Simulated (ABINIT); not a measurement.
# Excitons of Cs2SnBr6 (Fm-3m): kernels and approximations, part 3 of 3

Aim: the absorption spectrum of Cs2SnBr6 (Fm-3m) with electron-hole interaction, and what each part of the kernel does.

ABINIT 10.8.3; LDA and many-body steps on it, plane waves. Known limits of the many-body steps: not at the basis limit; no spin-orbit coupling; coarse k mesh; bindings not settled in the k mesh.

So far. Step 6 (Triplet (no exchange term)): The lowest triplet lies at 2.944 eV; without spin-orbit coupling triplets are dark, so no spectrum is read. Step 7 (Beyond Tamm-Dancoff): The lowest state lies at 3.020 eV, 0.747 eV under the direct gap.

## (9) Two recursion steps

Level of this step: Bethe-Salpeter equation on LDA with a scissors shift, plane waves, norm-conserving pseudopotentials (ABINIT).

Input file run.abi:

```
acell 3*1.0 Angstrom
rprim 
  -0.000000000000 5.493141607300 5.493141607300
  5.493141607300 0.000000000000 5.493141607300
  5.493141607300 5.493141607300 0.000000000000
ntypat 3
znucl 55 50 35
natom 9
typat 1 1 2 3 3 3 3 3 3
xred 
  0.750000000000 0.750000000000 0.750000000000
  0.250000000000 0.250000000000 0.250000000000
  0.000000000000 0.000000000000 0.000000000000
  0.239351610000 0.239351610000 0.760648390000
  0.760648390000 0.760648390000 0.239351610000
  0.760648390000 0.239351610000 0.239351610000
  0.239351610000 0.760648390000 0.239351610000
  0.239351610000 0.760648390000 0.760648390000
  0.760648390000 0.239351610000 0.760648390000
pp_dirpath "pseudos"
pseudos "Cs.upf, Sn.upf, Br.upf"
ecut 38
ngkpt 2 2 2
nshiftk 1
shiftk 0 0 0
kptopt 1
chksymbreak 0
istwfk *1
occopt 1
irdwfk 1
optdriver 99
bs_calctype 1
mbpt_sciss 2.551 eV
bs_loband 58
nband 73
bs_exchange_term 1
bs_coulomb_term 11
bs_coupling 0
bs_algorithm 2
bs_freq_mesh 0 7 0.05 eV
zcut 0.15 eV
ecuteps 3.6
ecutwfn 19
inclvkb 2
irdscr 1
bs_haydock_niter 2
indata_prefix "in"
outdata_prefix "out"
tmpdata_prefix "tmp"
```

Started as:

```bash
$ OMP_NUM_THREADS=1 mpirun -n 4 abinit run.abi > log
```

Numbers of over 12 decimals in the logs are rounded to 6 here.

Log:

```text
.Version 10.8.3 of ABINIT. v10.8.2 released Aug 2026.

 Symmetries : space group Fm -3 m (#225); Bravais cF (face-center cubic)
[... echo of the input left out ...]
== DATASET  1 ==================================================================
-   mpi_nproc: 4, omp_nthreads: 1 (-1 if OMP is not activated)

--- !DatasetInfo
iteration_state: {dtset: 1, }
dimensions: {natom: 9, nkpt: 3, mband: 73, nsppol: 1, nspinor: 1, nspden: 1, mpw: 8904, }
cutoff_energies: {ecut:  19.0, pawecutdg:  -1.0, }
electrons: {nelect:   1.42000000E+02, charge:   0.00000000E+00, occopt:   1.00000000E+00, tsmear:   1.00000000E-02, }

 Exciton: Calculation of dielectric properties by solving the Bethe-Salpeter equation
 in frequency domain and reciprocal space on a transitions basis set.
 Based on a program developed by L. Reining, V. Olevano, F. Sottile,
 S. Albrecht, and G. Onida. Incorporated in ABINIT by M. Giantomassi.

.Using double precision arithmetic ; gwpc =  8

[... cell and pseudopotentials left out ...]
--------------------------------------------------------------------------------

 ==== K-mesh for the wavefunctions ====
 Number of points in the irreducible wedge :     3
[... list of points left out ...]
 Together with 48 symmetry operations and time-reversal symmetry
 yields     8 points in the full Brillouin Zone.

 ==== Q-mesh for the screening function ====
 Number of points in the irreducible wedge :     3
[... list of points left out ...]
 Together with 48 symmetry operations and time-reversal symmetry
 yields     8 points in the full Brillouin Zone.

 vcoul_init : cutoff-mode = AUXILIARY_FUNCTION
 q-points for optical limit:   1
     1)      0.000010    0.000020    0.000030
 setmesh: FFT mesh size selected  =    45x   45x   45
[...]
q = (  1.907696  0.000000  0.000000) [r.l.u.]
 q = (  0.000000  1.907696  0.000000) [r.l.u.]
 q = (  0.000000  0.000000  1.907696) [r.l.u.]
 q = ( -0.000000  1.652113  1.652113) [r.l.u.]
 q = (  1.652113  0.000000  1.652113) [r.l.u.]
 q = (  1.652113  1.652113  0.000000) [r.l.u.]
 Number of electrons calculated from density =  141.1083; Expected =  142.0000
 average of density, n =  0.063076
 r_s =    1.5584
 omega_plasma =   24.2263 [eV]

. Writing resonant excitonic Hamiltonian on file out_BSR; file size=   0.00 [Gb].
 Writing KS-RPA macroscopic dielectric function without local fields to file: out_RPA_NLF_MDF
 Writing GW-RPA macroscopic dielectric function without local fields to file: out_GW_NLF_MDF
 WARNING: Haydock algorithm did not converge within   2.00E-02 after 2 iterations.
 WARNING: Haydock algorithm did not converge within   2.00E-02 after 2 iterations.
 WARNING: Haydock algorithm did not converge within   2.00E-02 after 2 iterations.
 WARNING: Haydock algorithm did not converge within   2.00E-02 after 2 iterations.
 WARNING: Haydock algorithm did not converge within   2.00E-02 after 2 iterations.
 WARNING: Haydock algorithm did not converge within   2.00E-02 after 2 iterations.
 Writing EXC Macroscopic dielectric function to file: out_EXC_MDF

 Macroscopic dielectric function:
 omega [eV] <KS_RPA_nlf>  <GW_RPA_nlf>  <BSE>
   0.0000   2.3365   0.0000   1.6769   0.0000   1.9674   0.0000
   0.0500   2.3372   0.0044   1.6769   0.0004   1.9676   0.0012
   0.1000   2.3393   0.0089   1.6771   0.0007   1.9682   0.0025
[...]
0.4000   2.3845   0.0392   1.6807   0.0029   1.9807   0.0102
   0.4500   2.3981   0.0455   1.6818   0.0033   1.9843   0.0115

== END DATASET(S) ==============================================================
================================================================================

 -outvars: echo values of variables after computation  --------
           etotal      0.0000000000E+00
            nband          73
             nkpt           3
          spgroup         225
 [... the other variables as echoed above ...]

 Calculation completed.
```

Wall time 32 s (4 MPI ranks of Arm Neoverse V1, shared host); peak memory 1.7 GiB.

The run ended normally, though the input holds a fault or crude settings.

The fault put into this input: two recursion steps.

## (10) The runs together

Times are wall times on 4 MPI ranks of Arm Neoverse V1, shared host, good to a factor of about two.

```
                       run   mesh  transitions  broadening (eV)  direct gap (eV)  lowest state (eV)  binding (eV)  mesh cell's term (eV)  tallest peak (eV)  height     time
                  excitons  2×2×2         1088             0.15            3.767              3.014         0.753                  0.755               6.80    5.45  4.1 min
triplet (no exchange term)  2×2×2          256             0.15            3.767              2.944         0.823                  0.755                  -       -     38 s
       beyond Tamm-Dancoff  2×2×2          256             0.15            3.767              3.020         0.747                  0.755               6.85    4.59     50 s
           model screening  2×2×2         1088             0.15            3.767                  -             -                  0.755               7.60    5.41  4.1 min
```

## (11) Summary of results

```
excitons                   : lowest state 3.014 eV (not settled in the k mesh)
triplet (no exchange term) : lowest state 2.944 eV (not settled in the k mesh)
beyond Tamm-Dancoff        : lowest state 3.020 eV (not settled in the k mesh)
model screening            : tallest peak 7.6 eV
```

What this shows: On the 2×2×2 mesh the lowest exciton lies at 3.014 eV, 0.753 eV below the direct gap; one cell of the mesh carries a screened Coulomb term of 0.76 eV, so this binding is not shown settled. That state is dark or weak; the first strong one lies at 3.477 eV. Bindings below are those of the lowest state. Triplet (no exchange term), against «excitons (2×2×2)»: the lowest state moves by −0.069 eV (keys changed: bs_loband, nband, bs_exchange_term and bs_freq_mesh). Triplets are dark. Beyond Tamm-Dancoff, against «excitons (2×2×2)»: the lowest state moves by +0.006 eV (keys changed: bs_loband, nband, bs_coupling and bs_freq_mesh). Model screening, against «excitons (2×2×2)»: the tallest peak goes from 6.80 eV to 7.60 eV (keys changed: bs_coulomb_term, bs_algorithm, irdscr, mdf_epsinf, irdden, bs_haydock_niter and bs_haydock_tol). For «beyond Tamm-Dancoff» the program prints the energy to 0.01 eV alone, so further digits and smaller shifts mean nothing. Lines within a few meV of each other can be one level split by numerical noise, or distinct levels. Screening is static and electronic alone, and only transitions inside the band window count. The 2×2×2 mesh is coarse for this cell, which bears on the long-range parts of exchange and screening. The many-body steps are scalar-relativistic: spin-orbit coupling is not in them.

[Paths, hosts, dates, memory and timing lines, banners, echoed tables and standing remarks are left out of the program output.]

[Logs are printed without paths, hosts, clocks, repeated set-up lines and the standing remarks that a program may print on its own settings, such as how far it seeks lower states.]

[Runs of the session that timed out or met a known fault of the program may be left out.]

[Hosts, paths, dates, database ids (printed as entryN), source tags and the programs' standing remarks are cut or masked in the printed files.]

[G0W0 gaps are taken among the corrected bands and points alone; a level outside them can change the order at an edge.]

[Where the unnamed code stands beside ABINIT at settings called matched, ABINIT's density can come from a denser mesh and the files from another edition; pairs whose starting gaps differed by over 0.03 eV were left out, so agreement reads better than it is.]
